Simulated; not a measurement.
# The self-interstitial Ga_i (4-fold void) in GaN (F-43m) at charge +3

Aim: the structure, spin and electronic states of Ga_i (4-fold void) in GaN (F-43m) with charge +3. The model is a cell of 54 host atoms with 1 Ga put in.

Calculated with an electronic-structure code; plane-wave PAW DFT, r2SCAN; relaxation and single points of a defect supercell at fixed charge in a uniform background.

## Step 1: Set-up

The cell holds 55 atoms: 28 Ga and 27 N. Its edges and angles: a = 9.542 Å, b = 9.542 Å, c = 9.542 Å, α = 60.0°, β = 60.0°, γ = 60.0°. It derives from GaN (space group F-43m). Nearest the centre at fractional (0.167, 0.833, 0.833): Ga55 at 0.00 Å, N18 at 1.95 Å, N36 at 1.95 Å, N14 at 1.95 Å, N6 at 1.95 Å, Ga35 at 2.25 Å, Ga31 at 2.25 Å, Ga23 at 2.25 Å. The cell carries charge +3.

As a file:

```xyz
55
Lattice="0.0000 6.7473 6.7473 6.7473 0.0000 6.7473 6.7473 6.7473 0.0000" Properties=species:S:1:pos:R:3 pbc="T T T"
Ga    0.0000    0.0000    0.0000
N     1.1245    1.1245    1.1245
Ga    2.2491    2.2491    0.0000
N     3.3736    3.3736    1.1245
Ga    4.4982    4.4982    0.0000
N     5.6227    5.6227    1.1245
Ga    2.2491    0.0000    2.2491
N     3.3736    1.1245    3.3736
Ga    4.4982    2.2491    2.2491
N     5.6227    3.3736    3.3736
Ga    6.7473    4.4982    2.2491
N     7.8718    5.6227    3.3736
Ga    4.4982    0.0000    4.4982
N     5.6227    1.1245    5.6227
Ga    6.7473    2.2491    4.4982
N     7.8718    3.3736    5.6227
Ga    8.9964    4.4982    4.4982
N    10.1209    5.6227    5.6227
Ga    0.0000    2.2491    2.2491
N     1.1245    3.3736    3.3736
Ga    2.2491    4.4982    2.2491
N     3.3736    5.6227    3.3736
Ga    4.4982    6.7473    2.2491
N     5.6227    7.8718    3.3736
Ga    2.2491    2.2491    4.4982
N     3.3736    3.3736    5.6227
Ga    4.4982    4.4982    4.4982
N     5.6227    5.6227    5.6227
Ga    6.7473    6.7473    4.4982
N     7.8718    7.8718    5.6227
Ga    4.4982    2.2491    6.7473
N     5.6227    3.3736    7.8718
Ga    6.7473    4.4982    6.7473
N     7.8718    5.6227    7.8718
Ga    8.9964    6.7473    6.7473
N    10.1209    7.8718    7.8718
Ga    0.0000    4.4982    4.4982
N     1.1245    5.6227    5.6227
Ga    2.2491    6.7473    4.4982
N     3.3736    7.8718    5.6227
Ga    4.4982    8.9964    4.4982
N     5.6227   10.1209    5.6227
Ga    2.2491    4.4982    6.7473
N     3.3736    5.6227    7.8718
Ga    4.4982    6.7473    6.7473
N     5.6227    7.8718    7.8718
Ga    6.7473    8.9964    6.7473
N     7.8718   10.1209    7.8718
Ga    4.4982    4.4982    8.9964
N     5.6227    5.6227   10.1209
Ga    6.7473    6.7473    8.9964
N     7.8718    7.8718   10.1209
Ga    8.9964    8.9964    8.9964
N    10.1209   10.1209   10.1209
Ga   11.2455    6.7473    6.7473
```

Known beforehand: the electronic dielectric constant, 6.00, and the static one, 10.56, computed on the host (DFPT, PBEsol, on the r2SCAN cell), and a cell off the functional's own equilibrium shifts the ionic part.

The cell's shortest repeat is 9.5 Å.

## Step 2: Geometry, r2SCAN

Random displacements of about 0.05 Å break the site symmetry at the start, so that the relaxation can reach a distorted minimum if there is one. Forces are taken on a 2×2×2 shifted mesh. The cell holds 3 electrons fewer than the neutral one, with a uniform background that keeps it neutral on the whole.

The input, qp3.relax/input.yaml:

```yaml
crystal:
  lattice:
    - [0.0, 2.24909694, 2.24909694]
    - [2.24909694, 0.0, 2.24909694]
    - [2.24909694, 2.24909694, 0.0]
  atoms:
    - { symbol: Ga, position: [0.0, 0.0, 0.0] }
    - { symbol: "N", position: [0.25, 0.25, 0.25] }
  supercell: [3, 3, 3]
  defects:
    - { interstitial: { symbol: Ga, position: [0.166667, 0.833333, 0.833333] } }
total_charge: 3
basis:
  ecutwfc: 500
  xc_grid: 2
hamiltonian:
  xc: r2scan
  pseudopotentials: { kind: paw, paw: { folder: soft_1 } }
kpoints:
  mp_grid: { grid: [2, 2, 2], shift: [0.5, 0.5, 0.5] }
scf:
  occupations: { method: fixed }
  max_iter: 80
output:
  forces: true
  charged_corrections: { epsilon: 6.0, static_epsilon: 10.56 }
relax:
  f_tol: 0.02
  max_steps: 80
  random_displacement: { amplitude: 0.05, seed: 772 }
checkpoint:
  write: "../qp3.relax.run"
  compress: false
  write_wavefunctions: true
  write_every: 100000
```

Started as:

```
dft run input.yaml --threads 4 --pin off --max-ram 15073MiB --backend cpu --events-out ev --progress --plain --runs-dir out
```

Numbers of over 12 decimals in the logs are rounded to 6 here.

The log of the run:

```text
[... repeated set-up lines and file paths are left out, and long positions are rounded to six places ...]
Engine: dft, aarch64-unknown-linux-gnu
Pseudopotentials: kind: paw
Pseudopotential: Ga, paw, valence charge 13, recommended cutoff 500 eV (meta_gga), soft_1/Ga.paw
Pseudopotential: N, paw, valence charge 5, recommended cutoff 500 eV (meta_gga), soft_1/N.paw
Functional definition: r2SCAN
  parameter k0 = 0.174
  parameter k1 = 0.065
  parameter a1 = 4.9479
  exchange = r2scan_x(k0 = k0, k1 = k1, a1 = a1)
  correlation = r2scan_c
Crystal: 55 atoms, lattice volume = 614.353 Å³
Basis set: ecut = 500 eV, 15593 PW (Γ), exchange–correlation on 144×144×144 points (8 copies of the dense FFT grid, shifted against one another)
Bands: 303, of which v1, the nominal top of the filled ones, is band 248 counted from 1 (247 counted from 0)
Symmetry: 1 space group operations
k-points: 4 of 8 (time reversal used)
Non-local potential: Ga, projectors of the file, l = 0: 2, l = 1: 2, l = 2: 3, l = 3: 1
Non-local potential: N, projectors of the file, l = 0: 2, l = 1: 2, l = 2: 1
PAW form: soft (Blöchl's): semilocal exchange-correlation on the pseudo side does not see the compensation charge
PAW frozen core: Ga, regenerated for the run's functional (the file was generated under x = pbe(κ = 0.804, μ = 0.219515), c = pbe(β = 0.066725))
PAW frozen core: N, regenerated for the run's functional (the file was generated under x = pbe(κ = 0.804, μ = 0.219515), c = pbe(β = 0.066725))
PAW one-centre angular grid: Ga, 590 points (default); XC on 160 Gauss nodes
PAW one-centre angular grid: N, 302 points (default); XC on 160 Gauss nodes
Initial density: superposition of atomic densities (chi_scale 0.1, normalization cell, long waves kept (reshape's long-wave potential 0.20 eV rms))
Initial wavefunctions: pseudopotential atomic-orbital guess
Functional: x = r2scan, c = r2scan; τ floored in thin density (d = 2e-4 eV/Å³)
SCF iter   1: F=—  HF=-116594.352867 eV  |F-HF|=—  |Δ(HF+E_count)|=         —  Δρ=1.33e-1  dr2=7.72e1  dr2_τ=7.35e0  ethr=3.10e-3  ⟨swp⟩=4.2  Hψ=3505  notcnv=0  defer=211
preconditioner: auto → Resta (q_TF=auto, 2.633 Å⁻¹)  ε∞=4.3  [insulator: Δε(μ)=2.074 eV  Ē_g=18.359 eV  n_scr=168 (ndim 8)  ℏωp=33.4 eV  f_vac=0.000  ε∞_Penn≈4.3]
SCF iter   2: F=—  HF=-116575.198714 eV  |F-HF|=—  |Δ(HF+E_count)|=    1.92e1  Δρ=5.75e-2  dr2=1.15e1  dr2_τ=9.80e-1  ethr=3.10e-3  ⟨swp⟩=3.0  Hψ=2340  notcnv=0  defer=212
SCF iter   3: F=—  HF=-116575.001857 eV  |F-HF|=—  |Δ(HF+E_count)|=   1.97e-1  Δρ=1.88e-2  dr2=1.82e0  dr2_τ=1.23e-1  ethr=2.33e-3  ⟨swp⟩=2.0  Hψ=1023  notcnv=0  defer=206
SCF iter   4: F=—  HF=-116574.835418 eV  |F-HF|=—  |Δ(HF+E_count)|=   1.66e-1  Δρ=5.50e-3  dr2=1.08e-1  dr2_τ=6.11e-3  ethr=3.66e-4  ⟨swp⟩=2.0  Hψ=1990  notcnv=0  defer=211
SCF iter   5: F=—  HF=-116574.906529 eV  |F-HF|=—  |Δ(HF+E_count)|=   7.11e-2  Δρ=2.45e-3  dr2=3.57e-2  dr2_τ=5.15e-3  ethr=2.18e-5  ⟨swp⟩=3.0  Hψ=2017  notcnv=0  defer=212
SCF iter   6: F=—  HF=-116574.890285 eV  |F-HF|=—  |Δ(HF+E_count)|=   1.62e-2  Δρ=4.82e-4  dr2=1.40e-3  dr2_τ=1.03e-4  ethr=7.20e-6  ⟨swp⟩=3.0  Hψ=2254  notcnv=0  defer=212
SCF iter   7: F=—  HF=-116574.890293 eV  |F-HF|=—  |Δ(HF+E_count)|=   7.74e-6  Δρ=1.83e-4  dr2=1.37e-4  dr2_τ=1.65e-5  ethr=2.82e-7  ⟨swp⟩=2.0  Hψ=2059  notcnv=0  defer=212
SCF iter   8: F=—  HF=-116574.890524 eV  |F-HF|=—  |Δ(HF+E_count)|=   2.31e-4  Δρ=6.87e-5  dr2=2.68e-5  dr2_τ=2.30e-6  ethr=2.76e-8  ⟨swp⟩=2.0  Hψ=2001  notcnv=0  defer=212
SCF iter   9: F=-116574.890521 eV  HF=-116574.890525 eV  |F-HF|=3.17e-6  |Δ(HF+E_count)|=   8.40e-7  Δρ=2.80e-5  dr2=4.49e-6  dr2_τ=6.49e-7  ethr=2.02e-9  ⟨swp⟩=4.0  Hψ=4200  notcnv=0
SCF 1 converged in 9 iterations: F = -116574.890521 eV  dr2 = 4.49e-6
  greatest PAW one-centre occupation: 0.995 electrons in one spin orbital (limit 2), on the Ga atom at site 4 (counted from 0), in its partial waves of l = 2
relax step   1: F+E_penalty+E_count = -116574.89052143 eV  Δ(F+E_penalty+E_count) = +0.000e0 eV  max|allowed force component| = 9.182e0 eV/Å  Δτ_max = 0.0000 Å  (9 SCF iters, dr2 threshold 1.00e-5 eV, accepted)
[... the SCF cycles and remarks between the steps are left out from here to the last step ...]
relax step   2: F+E_penalty+E_count = -116580.29604066 eV  Δ(F+E_penalty+E_count) = -5.406e0 eV  max|allowed force component| = 3.588e0 eV/Å  Δτ_max = 0.1652 Å  (7 SCF iters, dr2 threshold 1.00e-4 eV, accepted)
relax step   3: F+E_penalty+E_count = -116581.43303423 eV  Δ(F+E_penalty+E_count) = -1.137e0 eV  max|allowed force component| = 1.254e-1 eV/Å  Δτ_max = 0.1266 Å  (7 SCF iters, dr2 threshold 1.00e-4 eV, accepted)
relax step   4: F+E_penalty+E_count = -116581.43618310 eV  Δ(F+E_penalty+E_count) = -3.149e-3 eV  max|allowed force component| = 9.802e-3 eV/Å  Δτ_max = 0.0075 Å  (6 SCF iters, dr2 threshold 9.83e-7 eV, accepted)
iter 1 solved again at ethr=2.45e-11 eV; its pass at ethr=3.10e-3 eV (dr2=1.22e-7 eV) is discarded
SCF iter   1: F=—  HF=-116581.436183 eV  |F-HF|=—  |Δ(HF+E_count)|=         —  Δρ=4.49e-6  dr2=1.21e-7  dr2_τ=4.80e-9  ethr=2.45e-11  ⟨swp⟩=1.0  Hψ=3072  notcnv=0  defer=197
SCF iter   2: F=-116581.436183 eV  HF=-116581.436183 eV  |F-HF|=1.00e-8  |Δ(HF+E_count)|=   3.67e-9  Δρ=2.58e-6  dr2=4.24e-8  dr2_τ=8.96e-10  ethr=2.02e-11  ⟨swp⟩=2.0  Hψ=4152  notcnv=0
SCF 5 converged in 2 iterations: F = -116581.436183 eV  dr2 = 4.24e-8
relax step   5: F+E_penalty+E_count = -116581.43618315 eV  Δ(F+E_penalty+E_count) = -4.288e-8 eV  max|allowed force component| = 9.787e-3 eV/Å  Δτ_max = 0.0000 Å  (2 SCF iters, accepted)
NSCF: frozen V_eff on 4 k-points
the band table was solved once a step of the walk had ended and its energy, with any forces and stress, was formed, with the checks that follow a solve (4680 applications of the Hamiltonian). They found nothing against the state; [...]
iter 1 solved again at ethr=8.55e-12 eV; its pass at ethr=3.10e-3 eV (dr2=4.24e-8 eV) is discarded
SCF iter   1: F=—  HF=-116581.436183 eV  |F-HF|=—  |Δ(HF+E_count)|=         —  Δρ=2.58e-6  dr2=4.24e-8  dr2_τ=8.97e-10  ethr=8.55e-12  ⟨swp⟩=1.0  Hψ=3372  notcnv=0
SCF iter   2: F=-116581.436183 eV  HF=-116581.436183 eV  |F-HF|=5.68e-9  |Δ(HF+E_count)|=   9.62e-9  Δρ=1.71e-6  dr2=1.83e-8  dr2_τ=2.73e-10  ethr=8.55e-12  ⟨swp⟩=3.0  Hψ=3137  notcnv=0
SCF 6 converged in 2 iterations: F = -116581.436183 eV  dr2 = 1.83e-8
NSCF: frozen V_eff on 4 k-points
the band table was solved once a step of the walk had ended and its energy, with any forces and stress, was formed, with the checks that follow a solve (3595 applications of the Hamiltonian). They found nothing against the state; [...]
SCF converged after 2 iterations
Free energy (F): -116581.436183 eV
Harris-Foulkes:  -116581.436183 eV  (|F-HF|=5.68e-9)
Internal energy: -116581.436183 eV  (E = F + TS)
E sigma→0 (E₀):  -116581.436183 eV
Fermi energy:    9.711322 eV
--- Per-component energies (eV) ---
  E_band       = -300.025131
  E_kinetic    = 6580.644868
  E_local      = -39108.504305  (includes V_loc(G=0)·N_el)
  E_nonlocal   = -1523.026125
  E_hartree    = 24990.182697
  E_xc         = -3162.163603
  E_vxc        = -3804.351055  (∫ρ·V_xc dr)
  E_paw        = -59825.634987  (= ΣΔE_a)
  E_vpaw       = -12631.925528  (= ΣTr[D̂ρ^β])
  E_aug_tail   = 0.000668  (compensation charges beyond the density's cutoff)
  E_vtau       = 206.770324  (kinetic-family band-sum trace: ∫τ·v_τ [+ j·A + Jᵃ·Aᵃ] dr)
  E_ewald      = -44513.851318
  E_core_change = -19.084079  (= ΣΔE_core)
  E_smearing   = -0.000000  (= −TS)
  E_closure    = 0.000000  (closes the sum)
  E_deformation_potential = 55.735231  (in the stress; not in F)
  Σ components = -116581.436183   (vs F -116581.436183, Δ=0.00e0)
--- Forces (eV/Å), atoms counted from 1 ---
  atom   1  Ga     0.00703475     0.00535797    -0.00171733
  atom   2  N     -0.00592235    -0.00152632     0.00130803
  [... 2 atoms left out ...]
  atom   5  Ga    -0.00551848    -0.00304494     0.00049955
  atom   6  N     -0.00699960     0.00976009    -0.00734670
  [... 6 atoms left out ...]
  atom  13  Ga    -0.00294478     0.00025594    -0.00128787
  atom  14  N     -0.00550406    -0.00534238     0.00585853
  [... 3 atoms left out ...]
  atom  18  N      0.00179146     0.00070577     0.00289978
  [... 4 atoms left out ...]
  atom  23  Ga    -0.00194331    -0.00298805     0.00605608
  [... 7 atoms left out ...]
  atom  31  Ga     0.00534417     0.00299477    -0.00408605
  [... 3 atoms left out ...]
  atom  35  Ga    -0.00016213    -0.00713276    -0.00286758
  atom  36  N      0.00415491    -0.00256078    -0.00264734
  [... 18 atoms left out ...]
  atom  55  Ga     0.00117449    -0.00095938    -0.00367947
  max |Σ_I F_I| component: 1.25e-3 eV/Å
--- Charged-cell corrections in eV (Makov–Payne, q = +3.000 e, ε = 10.560) ---
  F (periodic)     = -116581.436183  (uncorrected; the corrections below are reported, never added to it)
  E_corr1          = +2.084814  (monopole, q²α_M/2εL)
  F Makov-Payne    = -116579.351369  (F + E_corr1; no measured alignment; for a localised charge, not one spread in a band: unchecked)
  no potential alignment in this run, which stands beside a crystal: run the host's input off dft write-host-input, and read the two finished runs by dft place-levels (neither reads a slab, a wire or a sheet, whose cell leaves a vacuum)
--- Band table (eV) ---
  k-point 0: bands = ["-7.4052", "-6.9370", "-6.9099", "-6.9075", [... 295 left out ...] "19.0904", "19.3690", "19.6988", "20.1968"]
  k-point 1: bands = ["-7.3497", "-6.9551", "-6.9190", "-6.9138", [... 295 left out ...] "18.8788", "19.1401", "19.4549", "19.8214"]
  [... further k-points left out ...]
--- Relaxed structure (5 steps of the walk, 5 accepted, 0 SCFs on fresh bases) ---
  F+E_penalty+E_count = -116581.43618315 eV   max|allowed force component| = 9.787e-3 eV/Å
  atoms:
    - { symbol: Ga, position: [-0.017393, 0.017756, 0.017936] }
    - { symbol: N, position: [0.085469, 0.085292, 0.085567] }
    [... 2 atoms left out ...]
    - { symbol: Ga, position: [-0.017404, 0.017721, 0.649125] }
    - { symbol: N, position: [0.085346, 0.078344, 0.751849] }
    [... 6 atoms left out ...]
    - { symbol: Ga, position: [-0.017395, 0.648857, 0.018007] }
    - { symbol: N, position: [0.085365, 0.751614, 0.078580] }
    [... 3 atoms left out ...]
    - { symbol: N, position: [0.085363, 0.751581, 0.751877] }
    [... 4 atoms left out ...]
    - { symbol: Ga, position: [0.351466, 0.017737, 0.649148] }
    [... 7 atoms left out ...]
    - { symbol: Ga, position: [0.351523, 0.648845, 0.017949] }
    [... 3 atoms left out ...]
    - { symbol: Ga, position: [0.351532, 0.648832, 0.649111] }
    - { symbol: N, position: [0.412027, 0.751624, 0.751883] }
    [... 18 atoms left out ...]
    - { symbol: Ga, position: [0.167028, 0.833295, 0.833547] }
```

Wall time 4.2 min (4 threads of Arm Neoverse V2, shared host); peak memory 5.3 GiB; 17 min of CPU time.

Step by step:

| step | energy less that of the first step (eV) | largest force component (eV/Å) |
| --- | --- | --- |
| 1 | 0.0000 | 9.1823 |
| 2 | -5.4055 | 3.5876 |
| 3 | -6.5425 | 0.1254 |
| 4 | -6.5457 | 0.0098 |
| 5 | -6.5457 | 0.0098 |

The atoms that moved most (Å, from the sites as typed, ahead of the random displacement, the mean shift of all atoms taken out):

| atom | dx | dy | dz | length |
| --- | --- | --- | --- | --- |
| Ga35 | -0.240 | 0.000 | 0.000 | 0.240 |
| Ga31 | 0.000 | 0.240 | 0.000 | 0.240 |
| Ga23 | 0.000 | 0.000 | 0.240 | 0.240 |
| Ga5 | 0.000 | -0.240 | 0.000 | 0.240 |
| Ga1 | 0.240 | 0.000 | 0.000 | 0.240 |
| Ga13 | 0.000 | 0.000 | -0.240 | 0.240 |
| Ga17 | -0.026 | -0.026 | -0.026 | 0.046 |
| N24 | 0.026 | 0.026 | 0.027 | 0.045 |

The largest force component ends at 0.0098 eV/Å, within the tolerance of 0.02 eV/Å. The energy fell by 6.55 eV, counted from the randomly displaced start.

Neighbours of Ga55 at the end:

| atom | distance (Å) |
| --- | --- |
| N36 | 1.909 |
| N14 | 1.909 |
| N18 | 1.909 |
| N6 | 1.909 |
| Ga1 | 2.489 |
| Ga5 | 2.489 |
| Ga13 | 2.489 |
| Ga23 | 2.489 |
| Ga31 | 2.489 |
| Ga35 | 2.489 |

## Step 3: Levels and charges at this geometry

This run also reports how far each state near the gap is spread.

The input, qp3.point/input.yaml:

```yaml
crystal:
  checkpoint: "../qp3.relax.run"
  host: checkpoint
total_charge: 3
basis:
  ecutwfc: 500
  xc_grid: 2
hamiltonian:
  xc: r2scan
  pseudopotentials: { kind: paw, paw: { folder: soft_1 } }
kpoints:
  mp_grid: { grid: [2, 2, 2], shift: [0.5, 0.5, 0.5] }
scf:
  occupations: { method: fixed }
  max_iter: 80
output:
  forces: true
  eigenvalues: true
  charged_corrections:
    epsilon: 6.0
    static_epsilon: 10.56
    defect_position: [0.166667, 0.833333, 0.833333]
  eigenstates: { localisation: true }
  populations: true
checkpoint:
  read: "../qp3.relax.run"
  write: "../qp3.point.run"
  compress: false
  write_wavefunctions: false
  write_every: 100000
```

The log of the run:

```text
[...]
crystal.checkpoint: the structure is that of <dir>, a `relax` run, at its step 5: its result, under r2scan at a charge of 3 e; 55 atoms read, 0 with a starting moment; crystal.structure_sha256 for this input is
[...]
Crystal: 55 atoms, lattice volume = 614.353 Å³
Basis set: ecut = 500 eV, 15593 PW (Γ), exchange–correlation on 144×144×144 points (8 copies of the dense FFT grid, shifted against one another)
Bands: 303, of which v1, the nominal top of the filled ones, is band 248 counted from 1 (247 counted from 0)
Symmetry: 1 space group operations
[...]
k-points: 4 of 8 (time reversal used)
[...]
SCF iter   1: F=—  HF=-116581.436183 eV  |F-HF|=—  |Δ(HF+E_count)|=         —  Δρ=1.71e-6  dr2=1.83e-8  dr2_τ=2.73e-10  ethr=1.17e-11  ⟨swp⟩=3.0  Hψ=2991  notcnv=0
[...]
SCF iter   2: F=-116581.436183 eV  HF=-116581.436183 eV  |F-HF|=2.79e-9  |Δ(HF+E_count)|=   4.86e-9  Δρ=1.14e-6  dr2=8.10e-9  dr2_τ=1.24e-10  ethr=3.69e-12  ⟨swp⟩=3.0  Hψ=2228  notcnv=0
SCF 1 converged in 2 iterations: F = -116581.436183 eV  dr2 = 8.10e-9
[...]
SCF converged after 2 iterations
Free energy (F): -116581.436183 eV
[...]
Internal energy: -116581.436183 eV  (E = F + TS)
E sigma→0 (E₀):  -116581.436183 eV
Fermi energy:    9.711323 eV
[...]
--- Forces (eV/Å), atoms counted from 1 ---
  atom   1  Ga     0.00703167     0.00535000    -0.00171323
  atom   2  N     -0.00592027    -0.00152689     0.00131065
  [... 2 atoms left out ...]
  atom   5  Ga    -0.00551418    -0.00304356     0.00050050
  atom   6  N     -0.00699276     0.00975681    -0.00734946
  [... 6 atoms left out ...]
  atom  13  Ga    -0.00293939     0.00025901    -0.00128643
  atom  14  N     -0.00550346    -0.00534487     0.00584964
  [... 3 atoms left out ...]
  atom  18  N      0.00179385     0.00070312     0.00289678
  [... 4 atoms left out ...]
  atom  23  Ga    -0.00194210    -0.00298702     0.00605784
  [... 11 atoms left out ...]
  atom  35  Ga    -0.00016522    -0.00712880    -0.00286415
  atom  36  N      0.00415119    -0.00255256    -0.00264770
  [... 18 atoms left out ...]
  atom  55  Ga     0.00117035    -0.00096144    -0.00368683
  max |Σ_I F_I| component: 1.25e-3 eV/Å
--- Charged-cell corrections in eV (Makov–Payne, q = +3.000 e, ε = 6.000 of the electrons, 10.560 with the ions) ---
[...]
E_corr1          = +3.669272  (monopole, q²α_M/2εL)
  F Makov-Payne    = n/a  (the rows are of the electrons' constant alone; dft place-levels tells what screens the charge)
[...]
--- Band table (eV) ---
[...]
[... further k-points left out ...]
--- Löwdin populations: 55 sites ---
  site symbol       q [e]
     0     Ga     12.1080
     1      N      5.7794
  [... 2 atoms left out ...]
     4     Ga     12.1076
     5      N      5.7695
  [... 6 atoms left out ...]
    12     Ga     12.1076
    13      N      5.7695
  [... 3 atoms left out ...]
    17      N      5.7693
  [... 4 atoms left out ...]
    22     Ga     12.1079
  [... 11 atoms left out ...]
    34     Ga     12.1076
    35      N      5.7696
  [... 18 atoms left out ...]
    54     Ga     12.1589
  spilling = 0.001675 (of n_electrons = 496.000000)
```

Run time: 40 s. Hardware: 4 threads; peak memory 4.3 GiB.

States next to the filling edge at the first k-point, on the run's own zero (eigenstates.tsv). The participation number counts the atoms that a state is spread over, of 55; bands count from 0.

| spin | band | energy (eV) | occupation | participation | largest share on | share |
| --- | --- | --- | --- | --- | --- | --- |
| both | 242 | 9.023 | 2.00 | 28.6 | N16 | 0.05 |
| both | 243 | 9.038 | 2.00 | 21.6 | N46 | 0.13 |
| both | 244 | 9.239 | 2.00 | 34.4 | N46 | 0.06 |
| both | 245 | 9.239 | 2.00 | 34.4 | N46 | 0.06 |
| both | 246 | 9.711 | 2.00 | 29.9 | N44 | 0.07 |
| both | 247 | 9.711 | 2.00 | 29.9 | N28 | 0.07 |
| both | 248 | 12.400 | 0.00 | 46.4 | Ga55 | 0.04 |
| both | 249 | 13.852 | 0.00 | 30.7 | Ga55 | 0.09 |
| both | 250 | 14.132 | 0.00 | 39.4 | Ga31 | 0.06 |
| both | 251 | 14.133 | 0.00 | 39.4 | Ga23 | 0.06 |
| both | 252 | 14.174 | 0.00 | 30.1 | N18 | 0.10 |

Under r2SCAN at the first k-point of a 2×2×2 shifted mesh, the highest filled state is spread over 30 of 55 atoms, and the lowest empty one, 2.69 eV above it, is spread over 46 of 55 atoms.

Löwdin populations of the atoms near the centre, and their excess over far atoms of the same element, which can also hold differences between inequivalent host sites (the log counts sites from 0):

| atom | distance from the centre (Å) | electrons | excess |
| --- | --- | --- | --- |
| Ga55 | 0.00 | 12.159 | 0.041 |
| N18 | 1.91 | 5.769 | -0.007 |
| N6 | 1.91 | 5.770 | -0.007 |
| N14 | 1.91 | 5.769 | -0.007 |
| N36 | 1.91 | 5.770 | -0.007 |
| Ga5 | 2.48 | 12.108 | -0.010 |
| Ga13 | 2.49 | 12.108 | -0.010 |
| Ga35 | 2.49 | 12.108 | -0.010 |

(Continued in part 2 of 2.)

[Logs are printed without paths, hosts, clocks, repeated set-up lines and the standing remarks that a program may print on its own settings, such as how far it seeks lower states.]

[Hosts, paths, dates, database ids (printed as entryN), source tags and the programs' standing remarks are cut or masked in the printed files.]

[A defect's name tells the site on which it was built; relaxed atoms can leave that site.]

[For some hosts the program warned that the k-mesh of the response run may be too coarse for force constants and the static dielectric constant; such warnings are not shown here.]
